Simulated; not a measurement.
**V_Ti in TiO2 (Pbcn), charge −1**

One charge state (−1) of a vacancy in TiO2 (Pbcn), run in a cell of 96 host atoms with 1 Ti taken out.

Main program and level: unnamed code; plane-wave PAW DFT, r2SCAN; relaxation and single points of a defect supercell at fixed charge in a uniform background.

### Step 1. Set-up

The cell holds 95 atoms: 31 Ti and 64 O. Cell: a = 9.092 Å, b = 11.028 Å, c = 9.789 Å, α = 90.0°, β = 90.0°, γ = 90.0°. It derives from TiO2 (space group Pbcn). Nearest the centre at fractional (0.500, 0.412, 0.625): O67 at 1.87 Å, O17 at 1.87 Å, O19 at 1.95 Å, O54 at 1.95 Å, O47 at 2.10 Å, O93 at 2.10 Å, Ti87 at 3.12 Å, Ti75 at 3.12 Å. The cell carries charge −1.

The host's dielectric constants go in as inputs: (8.12, 6.56, 7.66) for the electrons alone, (96.87, 32.60, 88.34) with the ions, computed on the host (DFPT, PBEsol, on the r2SCAN cell), and a cell off the functional's own equilibrium shifts the ionic part.

The cell's shortest repeat is 9.1 Å.

Spin is on, and the cell's moment is fixed at 3 μB.

### Step 2. Geometry, r2SCAN

Random displacements of about 0.05 Å break the site symmetry at the start, so that the relaxation can reach a distorted minimum if there is one. Forces are taken at one point at (¼, ¼, ¼). The cell holds 1 electron more than the neutral one, with a uniform background that keeps it neutral on the whole. The moment is locked at 3 μB to get this spin state; other moments, where tried, are runs of their own.

File qm1_M3.relax/input.yaml:

```yaml
crystal:
  lattice:
    - [9.09218302, 0.0, 0.0]
    - [0.0, 11.02768453, 0.0]
    - [0.0, 0.0, 9.78927108]
  atoms:
    - { symbol: Ti, position: [0.25, 0.33790859, 0.375] }
    - { symbol: Ti, position: [0.0, 0.41209141, 0.125] }
[... 2 atom lines left out ...]
    - { symbol: O, position: [0.36443559, 0.30908112, 0.04041709] }
    - { symbol: O, position: [0.11443559, 0.44091888, 0.45958291] }
    - { symbol: O, position: [0.38556441, 0.44091888, 0.29041709] }
[... 1 atom line left out ...]
    - { symbol: O, position: [0.36443559, 0.19091888, 0.29041709] }
[... 2 atom lines left out ...]
    - { symbol: O, position: [0.13556441, 0.19091888, 0.45958291] }
    - { symbol: Ti, position: [0.25, 0.33790859, 0.875] }
    - { symbol: Ti, position: [0.0, 0.41209141, 0.625] }
    - { symbol: Ti, position: [0.25, 0.16209141, 0.625] }
[... 1 atom line left out ...]
    - { symbol: O, position: [0.36443559, 0.30908112, 0.54041709] }
[... 1 atom line left out ...]
    - { symbol: O, position: [0.38556441, 0.44091888, 0.79041709] }
    - { symbol: O, position: [0.13556441, 0.30908112, 0.70958291] }
    - { symbol: O, position: [0.36443559, 0.19091888, 0.79041709] }
[... 1 atom line left out ...]
    - { symbol: O, position: [0.38556441, 0.05908112, 0.54041709] }
[... 9 atom lines left out ...]
    - { symbol: O, position: [0.36443559, 0.69091888, 0.29041709] }
[... 1 atom line left out ...]
    - { symbol: O, position: [0.38556441, 0.55908112, 0.04041709] }
[... 3 atom lines left out ...]
    - { symbol: Ti, position: [0.25, 0.66209141, 0.625] }
[... 1 atom line left out ...]
    - { symbol: O, position: [0.36443559, 0.80908112, 0.54041709] }
[... 3 atom lines left out ...]
    - { symbol: O, position: [0.36443559, 0.69091888, 0.79041709] }
    - { symbol: O, position: [0.11443559, 0.55908112, 0.70958291] }
    - { symbol: O, position: [0.38556441, 0.55908112, 0.54041709] }
[... 1 atom line left out ...]
    - { symbol: Ti, position: [0.75, 0.33790859, 0.375] }
[... 2 atom lines left out ...]
    - { symbol: Ti, position: [0.5, 0.08790859, 0.375] }
[... 1 atom line left out ...]
    - { symbol: O, position: [0.61443559, 0.44091888, 0.45958291] }
[... 1 atom line left out ...]
    - { symbol: O, position: [0.63556441, 0.30908112, 0.20958291] }
[... 3 atom lines left out ...]
    - { symbol: O, position: [0.63556441, 0.19091888, 0.45958291] }
    - { symbol: Ti, position: [0.75, 0.33790859, 0.875] }
    - { symbol: Ti, position: [0.75, 0.16209141, 0.625] }
    - { symbol: Ti, position: [0.5, 0.08790859, 0.875] }
    - { symbol: O, position: [0.86443559, 0.30908112, 0.54041709] }
    - { symbol: O, position: [0.61443559, 0.44091888, 0.95958291] }
    - { symbol: O, position: [0.88556441, 0.44091888, 0.79041709] }
    - { symbol: O, position: [0.63556441, 0.30908112, 0.70958291] }
    - { symbol: O, position: [0.86443559, 0.19091888, 0.79041709] }
    - { symbol: O, position: [0.61443559, 0.05908112, 0.70958291] }
[... 1 atom line left out ...]
    - { symbol: O, position: [0.63556441, 0.19091888, 0.95958291] }
[... 3 atom lines left out ...]
    - { symbol: Ti, position: [0.5, 0.58790859, 0.375] }
[... 5 atom lines left out ...]
    - { symbol: O, position: [0.61443559, 0.55908112, 0.20958291] }
[... 1 atom line left out ...]
    - { symbol: O, position: [0.63556441, 0.69091888, 0.45958291] }
[... 2 atom lines left out ...]
    - { symbol: Ti, position: [0.75, 0.66209141, 0.625] }
    - { symbol: Ti, position: [0.5, 0.58790859, 0.875] }
[... 3 atom lines left out ...]
    - { symbol: O, position: [0.63556441, 0.80908112, 0.70958291] }
[... 1 atom line left out ...]
    - { symbol: O, position: [0.61443559, 0.55908112, 0.70958291] }
    - { symbol: O, position: [0.88556441, 0.55908112, 0.54041709] }
    - { symbol: O, position: [0.63556441, 0.69091888, 0.95958291] }
  host:
    repeats: [2, 2, 2]
    atoms:
      - { symbol: Ti, position: [0.5, 0.67581718, 0.75] }
      - { symbol: Ti, position: [0.0, 0.82418282, 0.25] }
      # ... 10 more atoms of the perfect host
total_charge: -1
basis:
  ecutwfc: 500
  xc_grid: 2
hamiltonian:
  xc: r2scan
  pseudopotentials: { kind: paw, paw: { folder: soft_1 } }
kpoints:
  mp_grid: { grid: [1, 1, 1], shift: [0.25, 0.25, 0.25] }
magnetization:
  spin_polarized: true
  initial_magnetization: 3
  spin_locking: { lock_magnetization: hard }
scf:
  occupations: { method: fixed }
  max_iter: 80
output:
  forces: true
  charged_corrections:
    epsilon: [8.12, 6.56, 7.66]
    static_epsilon: [96.87, 32.6, 88.34]
    defect_position: [0.5, 0.412091, 0.625]
relax:
  f_tol: 0.02
  max_steps: 80
  random_displacement: { amplitude: 0.05, seed: 2907 }
checkpoint:
  write: "../qm1_M3.relax.run"
  compress: false
  write_wavefunctions: true
  write_every: 100000
```

Run with:

```bash
dft run input.yaml --threads 32 --pin off --max-ram 56524MiB --backend cuda --events-out ev --progress --plain --runs-dir out --max-vram 78GiB
```

Numbers of over 12 decimals in the logs are rounded to 6 here.

Output:

```text
[... repeated set-up lines and file paths are left out, and long positions are rounded to six places ...]
Warning: This run holds its total moment fixed (magnetization.spin_locking.lock_magnetization: hard) and mixes its density by anderson or broyden (scf.mixing.algorithm, typed or taken by auto). [...]
Engine: dft, aarch64-unknown-linux-gnu
Pseudopotentials: kind: paw
Pseudopotential: Ti, paw, valence charge 12, recommended cutoff 500 eV (meta_gga), soft_1/Ti.paw
Pseudopotential: O, paw, valence charge 6, recommended cutoff 500 eV (meta_gga), soft_1/O.paw
Functional definition: r2SCAN
  parameter k0 = 0.174
  parameter k1 = 0.065
  parameter a1 = 4.9479
  exchange = r2scan_x(k0 = k0, k1 = k1, a1 = a1)
  correlation = r2scan_c
[...]
Crystal: 95 atoms, lattice volume = 981.528 Å³
Basis set: ecut = 500 eV, 24899 PW (Γ), exchange–correlation on 144×162×144 points (8 copies of the dense FFT grid, shifted against one another)
Bands: 475, of which v1, the nominal top of the filled ones, is band 379 counted from 1 (378 counted from 0)
Symmetry: 1 space group operations
k-points: 1
Non-local potential: Ti, projectors of the file, l = 0: 3, l = 1: 2, l = 2: 3, l = 3: 1
Non-local potential: O, projectors of the file, l = 0: 2, l = 1: 2, l = 2: 1
PAW form: soft (Blöchl's): semilocal exchange-correlation on the pseudo side does not see the compensation charge
PAW frozen core: Ti, regenerated for the run's functional (the file was generated under x = pbe(κ = 0.804, μ = 0.219515), c = pbe(β = 0.066725))
PAW frozen core: O, regenerated for the run's functional (the file was generated under x = pbe(κ = 0.804, μ = 0.219515), c = pbe(β = 0.066725))
PAW one-centre angular grid: Ti, 590 points (default); XC on 160 Gauss nodes
PAW one-centre angular grid: O, 302 points (default); XC on 160 Gauss nodes
Initial density: superposition of atomic densities (chi_scale 0.1, normalization cell, long waves kept (reshape's long-wave potential 0.48 eV rms))
Starting moments: Σ|m| = 3 μB on 95 of 95 sites
Initial wavefunctions: pseudopotential atomic-orbital guess
[...]
Functional: x = r2scan, c = r2scan; τ floored in thin density (d = 2e-4 eV/Å³)
SCF iter   1: F=—  HF=-114148.928322 eV  |F-HF|=—  |Δ(HF+E_count)|=         —  Δρ=4.98e-2 (↑3.91e-2 ↓4.98e-2)  dr2=8.77e1  dr2_τ=2.75e0  dr2_m=1.39e0  M=3.000 μB ∫|m|=3.174 μB  β_m=1.20  ethr=3.10e-3  ⟨swp⟩=4.0  Hψ=2598  notcnv=0  defer=176
preconditioner: auto → Resta (q_TF=auto, 2.613 Å⁻¹)  ε∞=7.2  [insulator: Δε(μ)=0.088 eV  Ē_g=10.740 eV  n_scr=282 (ndim 8)  ℏωp=26.7 eV  f_vac=0.000  ε∞_Penn≈7.2]
spin=Collinear: Resta preconditioning applied to the charge; magnetization (m = ρ↑ − ρ↓) channel mixes plain (no charge-response kernel on spin).
SCF iter   2: F=—  HF=-114146.436170 eV  |F-HF|=—  |Δ(HF+E_count)|=    2.49e0  Δρ=2.43e-2 (↑2.33e-2 ↓2.43e-2)  dr2=2.14e1  dr2_τ=3.46e-1  dr2_m=1.55e-1  M=3.000 μB ∫|m|=3.342 μB  β_m=1.20  ethr=3.10e-3  ⟨swp⟩=2.5  Hψ=1543  notcnv=0  defer=174  κ⁻¹=1.0e0(r=1)
[...]
SCF iter  41: F=—  HF=-114149.538953 eV  |F-HF|=—  |Δ(HF+E_count)|=   1.03e-2  Δρ=4.64e-3 (↑6.30e-4 ↓4.64e-3)  dr2=3.41e-1  dr2_τ=5.00e-3  dr2_m=4.90e-2  M=3.000 μB ∫|m|=3.749 μB  β_m=1.20  ethr=1.85e-6  ⟨swp⟩=3.5  Hψ=1761  notcnv=0  defer=189
Mixer restart at iter 41: flushing history
[...]
Mixer restart at iter 43: flushing history
[...]
at 2 of the mixer's solves, the last at iteration 42, it left a direction of its history that read negative out of its fit and stepped the other way along it
SCF 1 converged in 64 iterations: F = -114149.564341 eV  dr2 = 4.09e-6
[...]
relax step   1: F+E_penalty+E_count = -114149.56434084 eV  Δ(F+E_penalty+E_count) = +0.000e0 eV  max|allowed force component| = 3.139e0 eV/Å  Δτ_max = 0.0000 Å  (64 SCF iters, dr2 threshold 1.00e-5 eV, accepted)
[... the SCF cycles and remarks between the steps are left out from here to the last step ...]
relax step   4: F+E_penalty+E_count = -114152.70915127 eV  Δ(F+E_penalty+E_count) = -6.324e-1 eV  max|allowed force component| = 7.825e-1 eV/Å  Δτ_max = 0.0907 Å  (9 SCF iters, dr2 threshold 1.00e-4 eV, accepted)
relax step   7: F+E_penalty+E_count = -114152.88068982 eV  Δ(F+E_penalty+E_count) = -1.744e-2 eV  max|allowed force component| = 1.621e-1 eV/Å  Δτ_max = 0.0349 Å  (10 SCF iters, dr2 threshold 4.28e-6 eV, accepted)
relax step  10: F+E_penalty+E_count = -114152.89576480 eV  Δ(F+E_penalty+E_count) = -1.195e-3 eV  max|allowed force component| = 2.367e-2 eV/Å  Δτ_max = 0.0095 Å  (12 SCF iters, accepted)
[...]
SCF 12 converged in 11 iterations: F = -114152.896975 eV  dr2 = 8.57e-8
[...]
relax step  13: F+E_penalty+E_count = -114152.89718661 eV  Δ(F+E_penalty+E_count) = -2.111e-4 eV  max|allowed force component| = 1.138e-2 eV/Å  Δτ_max = 0.0047 Å  (10 SCF iters, accepted)
[...]
- { symbol: Ti, position: [0.003107, 0.912972, 0.622732] }
    - { symbol: Ti, position: [0.249874, 0.662106, 0.624668] }
    - { symbol: Ti, position: [0.001863, 0.591056, 0.877678] }
    - { symbol: O, position: [0.364418, 0.812322, 0.541336] }
    - { symbol: O, position: [0.115475, 0.939695, 0.960166] }
    - { symbol: O, position: [0.385732, 0.941442, 0.790783] }
    - { symbol: O, position: [0.135698, 0.810372, 0.710446] }
    - { symbol: O, position: [0.364725, 0.690459, 0.789890] }
    - { symbol: O, position: [0.115982, 0.556940, 0.712078] }
    - { symbol: O, position: [0.376545, 0.566863, 0.535679] }
    - { symbol: O, position: [0.136613, 0.691351, 0.959923] }
    - { symbol: Ti, position: [0.741405, 0.338709, 0.376989] }
    - { symbol: Ti, position: [0.496866, 0.416380, 0.124775] }
    - { symbol: Ti, position: [0.751643, 0.163592, 0.126354] }
    - { symbol: Ti, position: [0.501110, 0.086791, 0.373970] }
    - { symbol: O, position: [0.864432, 0.309325, 0.041277] }
    - { symbol: O, position: [0.622960, 0.448422, 0.442688] }
    - { symbol: O, position: [0.887876, 0.440582, 0.291249] }
    - { symbol: O, position: [0.634484, 0.310404, 0.206057] }
    - { symbol: O, position: [0.864650, 0.188591, 0.288113] }
    - { symbol: O, position: [0.614112, 0.060144, 0.208618] }
    - { symbol: O, position: [0.885221, 0.059256, 0.040690] }
    - { symbol: O, position: [0.634875, 0.191578, 0.457867] }
    - { symbol: Ti, position: [0.754099, 0.338180, 0.878088] }
    - { symbol: Ti, position: [0.750936, 0.162152, 0.624530] }
    - { symbol: Ti, position: [0.499490, 0.088757, 0.875900] }
    - { symbol: O, position: [0.858727, 0.310297, 0.546171] }
    - { symbol: O, position: [0.608415, 0.439730, 0.952889] }
    - { symbol: O, position: [0.884371, 0.439752, 0.789569] }
    - { symbol: O, position: [0.641525, 0.302788, 0.710398] }
    - { symbol: O, position: [0.869620, 0.189975, 0.791038] }
    - { symbol: O, position: [0.614346, 0.062027, 0.709931] }
    - { symbol: O, position: [0.886544, 0.058306, 0.539724] }
    - { symbol: O, position: [0.636152, 0.192322, 0.956091] }
    - { symbol: Ti, position: [0.749233, 0.837226, 0.376562] }
    - { symbol: Ti, position: [0.501062, 0.912411, 0.124262] }
    - { symbol: Ti, position: [0.743889, 0.661945, 0.124961] }
    - { symbol: Ti, position: [0.502091, 0.577850, 0.390622] }
    - { symbol: O, position: [0.865867, 0.810250, 0.040100] }
    - { symbol: O, position: [0.614360, 0.942864, 0.459578] }
    - { symbol: O, position: [0.885080, 0.939623, 0.289962] }
    - { symbol: O, position: [0.635906, 0.810217, 0.209353] }
    - { symbol: O, position: [0.863932, 0.691513, 0.290727] }
    - { symbol: O, position: [0.613048, 0.560788, 0.204012] }
    - { symbol: O, position: [0.884191, 0.558409, 0.039739] }
    - { symbol: O, position: [0.636172, 0.693807, 0.460321] }
    - { symbol: Ti, position: [0.751329, 0.837223, 0.876344] }
    - { symbol: Ti, position: [0.499713, 0.912994, 0.626190] }
    - { symbol: Ti, position: [0.750868, 0.663550, 0.624587] }
    - { symbol: Ti, position: [0.506587, 0.586266, 0.864408] }
    - { symbol: O, position: [0.865535, 0.811181, 0.539737] }
    - { symbol: O, position: [0.614909, 0.942134, 0.959461] }
    - { symbol: O, position: [0.886189, 0.941729, 0.790519] }
    - { symbol: O, position: [0.637036, 0.812990, 0.709555] }
    - { symbol: O, position: [0.868859, 0.693834, 0.791163] }
    - { symbol: O, position: [0.624882, 0.568962, 0.714664] }
    - { symbol: O, position: [0.889406, 0.558712, 0.541256] }
    - { symbol: O, position: [0.636808, 0.693146, 0.959528] }
```

It took 23 s on 1 × NVIDIA GB200 with 32 threads of Arm Neoverse V2, shared host; peak memory 2.8 GiB.

Step by step:

```csv
step,energy less that of the first step (eV),largest force component (eV/Å)
1,0.0000,3.1394
2,-2.2899,1.8866
3,-2.5124,4.1684
4,-3.1448,0.7825
5,-3.0259,1.1287
6,-3.2989,0.2616
7,-3.3163,0.1621
8,-3.3244,0.0876
9,-3.3302,0.0396
10,-3.3314,0.0237
11,-3.3322,0.0239
12,-3.3326,0.0212
13,-3.3328,0.0114
```

Relaxation step 5 was tried and not accepted.

The atoms that moved most (Å, from the sites as typed, ahead of the random displacement, the mean shift of all atoms taken out):

```
atom      dx      dy      dz  length
 O54   0.077   0.078  -0.165   0.199
Ti75   0.019  -0.116   0.153   0.193
 O19  -0.043   0.041   0.141   0.153
 O93   0.095   0.104   0.050   0.149
Ti13  -0.087  -0.083   0.050   0.131
 O47  -0.082   0.081  -0.046   0.124
Ti87   0.060  -0.023  -0.104   0.122
 O17  -0.044  -0.075  -0.042   0.096
```

The largest force component ends at 0.0114 eV/Å, within the tolerance of 0.02 eV/Å. The energy fell by 3.33 eV, counted from the randomly displaced start.

The atoms nearest to the centre after the run:

```csv
atom,distance (Å)
O67,1.951
O17,1.960
O19,2.098
O54,2.144
O47,2.222
O93,2.248
Ti75,2.934
Ti87,3.031
```

[end of part 1 of 2]

[Logs are printed without paths, hosts, clocks, repeated set-up lines and the standing remarks that a program may print on its own settings, such as how far it seeks lower states.]

[Hosts, paths, dates, database ids (printed as entryN), source tags and the programs' standing remarks are cut or masked in the printed files.]

[A defect's name tells the site on which it was built; relaxed atoms can leave that site.]

[For some hosts the program warned that the k-mesh of the response run may be too coarse for force constants and the static dielectric constant; such warnings are not shown here.]
